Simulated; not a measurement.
## ZnSiAs2 (I-42d): G0W0 under other settings

Aim: change settings of a G0W0 run on ZnSiAs2 (I-42d) and see what moves.

Program: an electronic-structure code. Level of theory: G0W0 on LDA, plane waves, PAW; PAW set soft_1. Results are calculated unless marked as measured.

Most raw output is cut from this account.

## Step 1: The starting structure

It takes space group I-42d (No. 122, tetragonal). Conventional cell: a = 5.607 Å, b = 5.607 Å, c = 10.939 Å, α = 90.00°, β = 90.00°, γ = 90.00°. Nearest to Zn lie 4 As at 2.45 Å. Nearest to Si lie 4 As at 2.37 Å. Nearest to As lie 2 Si at 2.37 Å and 2 Zn at 2.45 Å. Farther neighbours are not listed.

The cell and positions are those that the Materials Project relaxed with its own functionals (PBE, PBE+U or r2SCAN), kept fixed.

## Step 2: The base run: 4×4×4 mesh, 438 empty bands, screening to 108 eV, PAW set soft_1 files

G0W0 replaces the xc potential by the self-energy, built once from these orbitals. Only a window of levels is corrected, while the sums run over the empty bands that the input names. This step takes PAW set soft_1 files.

The input, input.yaml:

```yaml
crystal:
  lattice:
    - [-2.8034814401, 2.8034814401, 5.4693400406]
    - [2.8034814401, -2.8034814401, 5.4693400406]
    - [2.8034814401, 2.8034814401, -5.4693400406]
  atoms:
    - { symbol: Zn, position: [0.0, 0.0, 0.0] }
    - { symbol: Zn, position: [0.75, 0.25, 0.5] }
    - { symbol: Si, position: [0.5, 0.5, 0.0] }
    - { symbol: Si, position: [0.25, 0.75, 0.5] }
    - { symbol: As, position: [0.875, 0.86220828, 0.48720828] }
    - { symbol: As, position: [0.13779172, 0.625, 0.01279172] }
    - { symbol: As, position: [0.61220828, 0.125, 0.98720828] }
    - { symbol: As, position: [0.375, 0.38779172, 0.51279172] }
kpoints:
  mp_grid: { grid: [4, 4, 4] }
hamiltonian:
  xc: lda
  pseudopotentials: { kind: paw, paw: { folder: soft_1 }, xc_functional: pbe }
scf:
  occupations: { method: fixed }
gw:
  n_empty_bands: 438
  ecut_chi: 108
  qp_bands: [v2, c2]
  qp_kpoints: band_edges
  screening: { model: contour_deformation }
```

Launch:

```
$ dft run input.yaml --threads 24 --pin off --max-ram 82944MiB --backend cuda --events-out ev --progress --plain --runs-dir out --devices 1 --max-vram 78GiB
```

The job ended after 11 s (1 × NVIDIA GB200 (shared by 2 runs) with 24 threads of Arm Neoverse V2, shared host; peak memory 2.2 GiB).

This step gave:

| Item | Value |
| --- | --- |
| bands summed | 484 |
| RPA ε∞ on this mesh (eigenvalues) | 15.96, 15.96, 17.77 |
| plane waves in the screening matrix | 445 |
| q-points in the mesh | 64 |
| G0W0 gap on the mesh | 1.541 eV |
| k of the valence top | 0, 0, 0 |
| k of the conduction bottom | 0, 0, 0 |
| starting gap on the mesh | 0.9403 eV |
| Z at the valence top | 0.7618 |
| Z at the conduction bottom | 0.7768 |
| least direct G0W0 gap on the computed points | 1.541 eV |

The gap on the mesh goes from 0.94 eV to 1.54 eV, a correction of +0.60 eV, though a band edge has moved to another state.

## Step 3: Variant: all filled levels at the zone centre

input.yaml: that of step 2 with these lines changed.

```diff
@@ -22,6 +22,6 @@
 gw:
-  n_empty_bands: 438
-  ecut_chi: 108
-  qp_bands: [v2, c2]
-  qp_kpoints: band_edges
+  n_empty_bands: 390
+  ecut_chi: 100
+  qp_bands: [lowest, c2]
+  qp_kpoints: [[0, 0, 0]]
   screening: { model: contour_deformation }
```

Wall time 14 s (1 × NVIDIA GB200 (shared by 2 runs) with 24 threads); peak memory 1.9 GiB.

Absolute levels on the run's own zero. QP, by row, the first 40 of 48 rows:

```
k index  band  KS (eV)  Sigma_x (eV)  Sigma_c (eV)  Vxc (eV)       Z  QP linearised (eV)  QP (eV)  source          doubts
      0     1      -28        -67.56          12.4    -51.27  0.6581               -32.2   -31.89    root  energies_apart
      0     2      -28        -67.57          12.4    -51.28  0.6578               -32.2   -31.88    root  energies_apart
      0     3      -28        -67.56          12.4    -51.28  0.6579              -32.19   -31.88    root  energies_apart
      0     4      -28        -67.56          12.4    -51.28  0.6579              -32.19   -31.88    root  energies_apart
      0     5      -28        -67.56          12.4    -51.29  0.6581              -32.19   -31.87    root  energies_apart
      0     6      -28        -67.56          12.4    -51.29  0.6581              -32.19   -31.87    root  energies_apart
      0     7   -27.99        -67.57          12.4    -51.29  0.6581              -32.19   -31.88    root  energies_apart
      0     8   -27.99        -67.57          12.4    -51.29  0.6581              -32.19   -31.88    root  energies_apart
      0     9   -27.94         -67.6          12.4    -51.31  0.6576              -32.13   -31.82    root  energies_apart
      0    10   -27.94         -67.6         12.41    -51.32  0.6575              -32.13   -31.82    root  energies_apart
      0    11   -27.94         -67.6         12.41    -51.32  0.6576              -32.13   -31.82    root  energies_apart
      0    12   -27.94         -67.6         12.41    -51.32  0.6576              -32.13   -31.82    root  energies_apart
      0    13   -27.92        -67.61         12.41    -51.31  0.6571              -32.11    -31.8    root  energies_apart
      0    14   -27.92        -67.61         12.41    -51.31   0.657              -32.11    -31.8    root  energies_apart
      0    15   -27.92        -67.62         12.41    -51.32   0.657              -32.11    -31.8    root  energies_apart
      0    16   -27.92        -67.62         12.41    -51.32   0.657              -32.11    -31.8    root  energies_apart
      0    17    -27.9        -67.63         12.42    -51.33   0.657               -32.1   -31.79    root  energies_apart
      0    18    -27.9        -67.63         12.42    -51.33   0.657               -32.1   -31.79    root  energies_apart
      0    19    -27.9        -67.63         12.42    -51.33   0.657               -32.1   -31.79    root  energies_apart
      0    20    -27.9        -67.63         12.42    -51.33   0.657               -32.1   -31.79    root  energies_apart
      0    21   -5.797        -21.18         6.808    -14.28  0.6126              -5.892   -5.891    root                
      0    22     -3.4        -22.63         5.825    -16.72  0.6844              -3.485   -3.484    root                
      0    23     -3.4        -22.63         5.825    -16.72  0.6844              -3.485   -3.484    root                
      0    24   -3.389         -22.6         5.819     -16.7  0.6845              -3.469   -3.469    root                
      0    25   -1.155        -19.38         4.874    -14.22  0.6675              -1.437   -1.434    root                
      0    26   0.3044        -49.26         9.667    -38.27  0.6628              -1.064   -1.019    root                
      0    27   0.3414        -49.87         9.747    -38.77  0.6632              -1.052   -1.007    root                
      0    28   0.3414        -49.87         9.747    -38.77  0.6632              -1.052   -1.007    root                
      0    29    0.382        -48.47         9.464    -37.68  0.6667             -0.9807  -0.9374    root                
      0    30    0.458        -49.95         9.694    -38.89  0.6673             -0.9599  -0.9145    root                
      0    31    0.476        -47.85         9.293    -37.25  0.6687             -0.8679  -0.8287    root                
      0    32   0.4857        -48.96         9.475    -38.15  0.6685             -0.8943  -0.8531    root                
      0    33   0.5753        -49.81         9.638    -38.82  0.6675             -0.8159  -0.7732    root                
      0    34   0.5755        -49.43         9.535    -38.56  0.6679             -0.7916  -0.7513    root                
      0    35   0.5755        -49.43         9.535    -38.56  0.6679             -0.7916  -0.7513    root                
      0    36   0.8734        -20.96         4.333     -16.3  0.6919               0.548   0.5502    root                
      0    37    2.458        -17.29         3.263     -13.8  0.7115               2.236    2.237    root                
      0    38    3.186        -15.74         2.526    -12.89  0.7179               2.865    2.867    root                
      0    39    3.186        -15.74         2.526    -12.89  0.7179               2.865    2.867    root                
      0    40    3.417        -17.33         2.812    -14.14   0.717               3.045    3.048    root
```

Against the base:

```csv
setting,base,variant
empty bands,438,390
screening cutoff (eV),108,100
levels asked,v2 to c2,lowest to c2
points asked,band edges,"[[0, 0, 0]]"
```

## Step 4: Variant: norm-conserving files, smooth pair densities

This step: G0W0 on LDA, plane waves, norm-conserving pseudopotentials.

input.yaml: that of step 3 with these lines changed.

```diff
@@ -18,3 +18,3 @@
   xc: lda
-  pseudopotentials: { kind: paw, paw: { folder: soft_1 }, xc_functional: pbe }
+  pseudopotentials: { kind: nc }
 scf:
@@ -22,6 +22,7 @@
 gw:
-  n_empty_bands: 390
-  ecut_chi: 100
-  qp_bands: [lowest, c2]
-  qp_kpoints: [[0, 0, 0]]
+  n_empty_bands: 279
+  ecut_chi: 80
+  qp_bands: [v2, c2]
+  qp_kpoints: band_edges
   screening: { model: contour_deformation }
+  pair_densities: pseudo
```

Elapsed: 15 s, on 1 × NVIDIA GB200 (shared by 2 runs) with 24 threads; peak memory 3.1 GiB; 52 s of CPU time.

The G0W0 gap on the mesh is 1.825 eV.

Against the base:

```
              setting            base          variant
                files  PAW set soft_1  norm-conserving
          empty bands             438              279
screening cutoff (eV)             108               80
       pair densities               -           pseudo
```

| quantity | variant | base |
| --- | --- | --- |
| starting gap on the mesh | 0.932 | 0.940 |
| G0W0 gap on the mesh | 1.825 | 1.541 |
| least direct G0W0 gap on the computed points | 1.825 | 1.541 |
| Z at the valence top | 0.764 | 0.762 |
| Z at the conduction bottom | 0.770 | 0.777 |

## Step 5: What came out

| Quantity | Value |
| --- | --- |
| base | 1.54 eV, 11 s |
| all filled levels at the zone centre | direct gap at the listed points 1.52 eV, 14 s |
| norm-conserving files, smooth pair densities | 1.82 eV, 15 s |

**Reading.** All filled levels at the zone centre: only the listed points were computed; the least direct gap there is 1.52 eV, with empty bands, screening cutoff, levels asked and points asked changed against the base. Norm-conserving files, smooth pair densities: the gap moves by +0.28 eV (the plane-wave cutoff goes from 420 to 1142.88 eV). The variant differs from the base in files, empty bands, screening cutoff and pair densities together, so the change can't be laid to one of them. All runs here use a coarse mesh and modest cutoffs; they test settings and are not final values. The many-body steps are scalar-relativistic: spin-orbit coupling is not in them.

[Paths, hosts, dates, memory and timing lines, banners, echoed tables and standing remarks are left out of the program output.]

[Logs are printed without paths, hosts, clocks, repeated set-up lines and the standing remarks that a program may print on its own settings, such as how far it seeks lower states.]

[Runs of the session that timed out or met a known fault of the program may be left out.]

[Cells called generated may have been cut or substituted from an entry of the Crystallography Open Database or the Materials Project.]

[Hosts, paths, dates, database ids (printed as entryN), source tags and the programs' standing remarks are cut or masked in the printed files.]
